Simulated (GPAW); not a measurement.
# Energy-loss spectra of GaN at finite momentum

What would EELS show for GaN at finite q?

Program: GPAW 26.7.0. Level of theory: DFT, PBE, plane-wave PAW (GPAW data sets), scalar-relativistic, RPA, finite momentum transfer. Results are calculated unless marked as measured.

### Step 1. The starting structure

It takes space group F-43m (No. 216, cubic). The conventional cell has a = 4.507 Å, b = 4.507 Å, c = 4.507 Å, α = 90.00°, β = 90.00°, γ = 90.00°. Nearest to Ga lie 4 N at 1.95 Å. N has 4 Ga at 1.95 Å nearest. Farther neighbours and most contacts between anions are not listed.

### Step 2. Ground state

The self-consistent density comes first; it also tells whether there is a gap, which decides the occupations and the need for a Drude term.

This step: DFT, PBE, plane-wave PAW (GPAW data sets), scalar-relativistic, ground state (GPAW 26.7.0).

The input, gs.py:

```python
from ase import Atoms
from ase.dft.bandgap import bandgap
from gpaw import GPAW, PW, FermiDirac

atoms = Atoms(['Ga', 'N'],
              cell=[[0.000000000000, 2.253500607500, 2.253500607500],
                    [2.253500607500, 0.000000000000, 2.253500607500],
                    [2.253500607500, 2.253500607500, 0.000000000000]],
              scaled_positions=[[0.000000000000, 0.000000000000, 0.000000000000],
                                [0.250000000000, 0.250000000000, 0.250000000000]],
              pbc=[True, True, True])
atoms.calc = GPAW(mode=PW(500), xc='PBE', kpts={'size': (9, 9, 9), 'gamma': True},
                  occupations=FermiDirac(0.05), maxiter=150, txt='gs.txt')
print('energy (eV)', atoms.get_potential_energy())
print('Fermi level (eV)', atoms.calc.get_fermi_level())
print('valence electrons', atoms.calc.get_number_of_electrons())
print('gap (eV)', bandgap(atoms.calc, output=None)[0])
print('direct gap (eV)', bandgap(atoms.calc, direct=True, output=None)[0])
atoms.calc.write('gs.gpw')
```

Run with:

```console
> OMP_NUM_THREADS=1 python gs.py
```

Numbers of over 12 decimals in the logs are rounded to 6 here.

What it wrote:

```text
__  _  _
 | _ |_)|_||  |
 |__||  | ||/\| - 26.7.0

Versions:
  Python: 3.12.14
  ASE:    3.29.0
  Numpy:  2.5.5
  Scipy:  1.18.1
  Libxc:  7.0.0

Input parameters:
  mode=PW(ecut=500.0),
  kpts=MonkhorstPack(size=(9, 9, 9), gamma=True),
  maxiter=150,
  occupations=Occupations(name='fermi-dirac', width=0.05, fixmagmom=False),
  xc=XC(name='PBE')

Diagonalizing LCAO Hamiltonian
Converting LCAO to pw mode

           N
[...]
|          1 |         6.454 |     2.000 |
|          2 |         6.454 |     2.000 |
[...]
|          6 |        16.806 |     0.000 |
|          7 |        16.806 |     0.000 |

Gap: 1.709 eV
Transition (v -> c):
  (s=0, k=0, n=3, [0.00, 0.00, 0.00]) -> (s=0, k=0, n=4, [0.00, 0.00, 0.00])
No difference between direct/indirect transitions

--- standard output ---
energy (eV) -11.491721
Fermi level (eV) 7.332939
valence electrons 8.0
gap (eV) 1.708825
direct gap (eV) 1.708825
[key lines of the parts left out:]
Converged in 8 steps
Free energy:     -11.491721
dipole moment: (-12.585783, -12.585783, -12.585783)  # |e|*Ang
```

Run time: 4.1 s. Hardware: 1 thread of Arm Neoverse V2, shared host; peak memory 0.12 GiB.

Numbers from this step:

```
energy                 : -11.49 eV
Fermi energy           : 7.333 eV
gap on the k-mesh      : 1.709 eV
direct gap on the mesh : 1.709 eV
electrons              : 8
```

There is a gap, 1.71 eV on this mesh (points off the mesh can give less).

### Step 3. Bands for the response

At the fixed density, many empty bands are solved on the mesh of the response, since the spectrum sums over them.

This step: DFT, PBE, plane-wave PAW (GPAW data sets), scalar-relativistic, bands at fixed density (GPAW 26.7.0).

The input, nscf.py:

```python
from ase.dft.bandgap import bandgap
from gpaw import GPAW, FermiDirac

calc = GPAW('gs.gpw').fixed_density(kpts={'size': (13, 13, 13), 'gamma': True}, nbands=24, convergence={'bands': 18},
                                    occupations=FermiDirac(0.001), txt='nscf.txt')
print('gap (eV)', bandgap(calc, output=None)[0])
print('direct gap (eV)', bandgap(calc, direct=True, output=None)[0])
print('top band over the Fermi level (eV)', min(calc.get_eigenvalues(kpt=k)[17] for k in range(len(calc.get_ibz_k_points()))) - calc.get_fermi_level())
calc.write('full.gpw', mode='all')
```

Run with:

```console
> OMP_NUM_THREADS=1 python nscf.py
```

What it wrote:

```text
Diagonalizing LCAO Hamiltonian
Converting LCAO to pw mode
convergence criteria:
- Maximum integral of absolute [eigenst]ate change: 4e-08 eV^2 / valence electron
maximum number of iterations: 150

SCF iterations
|iter     |      energy | eigst |  dens |
|iter:   1||             | +3.09 |       |
|iter:   2||             | +1.15 |       |
|iter:   3||             | -1.69 |       |
|iter:   4||             | -3.71 |       |
|iter:   5||             | -6.09 |       |
|iter:   6||             | -7.22 |       |
|iter:   7||             | -8.15c|       |
SCF steps: 7
  __  _  _
 | _ |_)|_||  |
 |__||  | ||/\| - 26.7.0

Versions:
  Python: 3.12.14
  ASE:    3.29.0
  Numpy:  2.5.5
  Scipy:  1.18.1
  Libxc:  7.0.0

Input parameters:
  mode=PW(ecut=500.0),
  convergence={'bands': 18},
  gpts=array([18, 18, 18]),
  kpts=MonkhorstPack(size=(13, 13, 13), gamma=True),
  maxiter=150,
  nbands=24,
  occupations=Occupations(name='fermi-dirac', width=0.001, fixmagmom=False),
  parallel={},
  xc=XC(name='PBE')

--- standard output ---
gap (eV) 1.708825
direct gap (eV) 1.708825
top band over the Fermi level (eV) 28.264770
```

Elapsed: 15 s, on 1 thread; peak memory 0.16 GiB.

### Step 4. Loss at finite momentum

At finite momentum transfer the loss function −Im 1/ε shows plasmons and single-particle transitions.

This step: DFT, PBE, plane-wave PAW (GPAW data sets), scalar-relativistic, RPA, finite momentum transfer (GPAW 26.7.0).

The input, eels.py:

```python
import numpy as np
from gpaw.response.df import DielectricFunction

df = DielectricFunction('full.gpw', frequencies={'type': 'nonlinear', 'domega0': 0.03, 'omega2': 8},
                        ecut=60,
                        eta=0.1,
                        nbands=18,
                        txt='df.txt')
for i, q_c in enumerate([[0.0769230769, 0.0000000000, 0.0000000000], [0.2307692308, 0.0000000000, 0.0000000000], [0.4615384615, 0.0000000000, 0.0000000000]]):
    df.get_eels_spectrum(xc='RPA', q_c=np.array(q_c), filename=f'eels_{i}.csv')
```

Run with:

```console
> OMP_NUM_THREADS=1 python eels.py
```

What it wrote:

```text
Using integrator: PointIntegrator
NonLinearFrequencyDescriptor(from 0.000 to 49.084 eV, 463 points)
Nonperiodic BCs:  [False False False]
Using integrator: PointIntegrator
NonLinearFrequencyDescriptor(from 0.000 to 49.084 eV, 463 points)
Nonperiodic BCs:  [False False False]

Calculating chi0 body with:
    Ground state adapter containing:
    Number of spins: 1
    Number of kpoints: 2197
    Number of irreducible kpoints: 84
    Number of completely occupied states: 4
    Number of partially occupied states: 4

    Linear response parametrization:
    q_c: [0.0769230769, 0.0, 0.0]
    Number of frequency points: 463
    Planewave cutoff: 60.0
    Number of bands: 18
    Number of planewaves: 24
    Broadening (eta): 0.1

Integrating chi0 body.

Symmetries of q_c:
    Direct symmetries (Uq -> q): 6
    Indirect symmetries (TUq -> q): 0
In total 6 allowed symmetries.

455 groups of equivalent kpoints. 79.289941% reduction.

Integral kind: spectral function
```

Run time: 14 s. Hardware: 1 thread; peak memory 0.2 GiB.

Read-outs, printed or worked out from the files:

* centre of weight of the strongest loss peak in the window: 21.27 eV

The loss function −Im 1/ε(q,E) has structure finer than the step of the table below, so its rows give means over 0.5 eV, whole bins alone (the curve runs from 0 to 28.2 eV). Peaks (eV: height): q = 0.19 Å⁻¹ 19.81: 2.64, 21.48: 3.06; q = 0.56 Å⁻¹ 19.81: 1.97, 22.30: 2.34; q = 1.11 Å⁻¹ 22.44: 1.26, 26.77: 1.23.

The momentum lies along (-0.58, 0.58, 0.58); shown as far as the bands summed reach, 28 eV. Loss function −Im 1/ε(q,E) against energy loss; means over each step:

```tsv
energy loss (eV)	q = 0.19 Å⁻¹	q = 0.56 Å⁻¹	q = 1.11 Å⁻¹
0.5	4.7e-4	2.7e-4	1.5e-4
1.0	0.00102	5.6e-4	3.1e-4
1.5	0.00188	8.8e-4	4.7e-4
2.0	0.00506	0.00127	6.5e-4
2.5	0.0318	0.00205	8.5e-4
3.0	0.0266	0.00460	0.00110
3.5	0.0473	0.00861	0.00206
4.0	0.0399	0.0155	0.00282
4.5	0.0486	0.0314	0.00310
5.0	0.0503	0.0413	0.00632
5.5	0.0520	0.0512	0.0100
6.0	0.0700	0.0582	0.0135
6.5	0.0858	0.0635	0.0193
7.0	0.101	0.0781	0.0233
7.5	0.131	0.0905	0.0324
8.0	0.172	0.110	0.0422
8.5	0.207	0.107	0.0579
9.0	0.173	0.151	0.0794
9.5	0.164	0.208	0.0949
10.0	0.199	0.187	0.109
10.5	0.236	0.178	0.127
11.0	0.234	0.217	0.159
11.5	0.185	0.224	0.197
12.0	0.190	0.194	0.232
12.5	0.189	0.198	0.235
13.0	0.229	0.246	0.198
13.5	0.270	0.266	0.210
14.0	0.262	0.281	0.219
14.5	0.317	0.313	0.278
15.0	0.407	0.432	0.429
15.5	0.476	0.587	0.559
16.0	0.564	0.662	0.615
16.5	0.669	0.676	0.612
17.0	0.810	0.714	0.573
17.5	0.927	0.749	0.595
18.0	1.11	0.926	0.626
18.5	1.19	1.07	0.658
19.0	1.59	1.53	0.716
19.5	2.26	1.59	0.743
20.0	2.39	1.74	0.765
20.5	2.55	1.63	0.760
21.0	2.73	1.75	0.822
21.5	2.94	1.79	0.892
22.0	2.66	2.26	1.05
22.5	2.38	2.17	1.20
23.0	1.85	1.84	1.07
23.5	1.64	1.67	1.02
24.0	1.67	1.76	0.956
24.5	1.65	1.79	0.956
25.0	1.46	1.74	1.08
25.5	1.27	1.56	1.05
26.0	0.966	1.20	1.11
26.5	0.825	0.924	1.16
27.0	0.729	0.847	1.18
27.5	0.595	0.715	1.07
```

### Step 5. Outcome

```json
{"centre of weight of the strongest loss peak in the window (loss at finite momentum, q = 0.19 per Å)": "21.3 eV"}
```

In words: At q = 0.19 Å⁻¹ the loss function has distinct maxima near 19.8 eV, 20.7 eV, 21.4 eV and 23.8 eV. Heights and fine structure depend on the k-mesh and the broadening typed. The window ends at 28 eV, and stronger loss can lie above it. Excitons are missing, and the PBE gap shifts the onset of loss. Besides steps told in other documents, this task had 1 run with a known fault of program or setting; those not told in a step above aren't shown.

[Machine, clock and banner lines and Python warnings are left out of the logs.]

[Logs are printed without paths, hosts, clocks, repeated set-up lines and the standing remarks that a program may print on its own settings, such as how far it seeks lower states.]

[Hosts, paths, dates, database ids (printed as entryN), source tags and the programs' standing remarks are cut or masked in the printed files.]
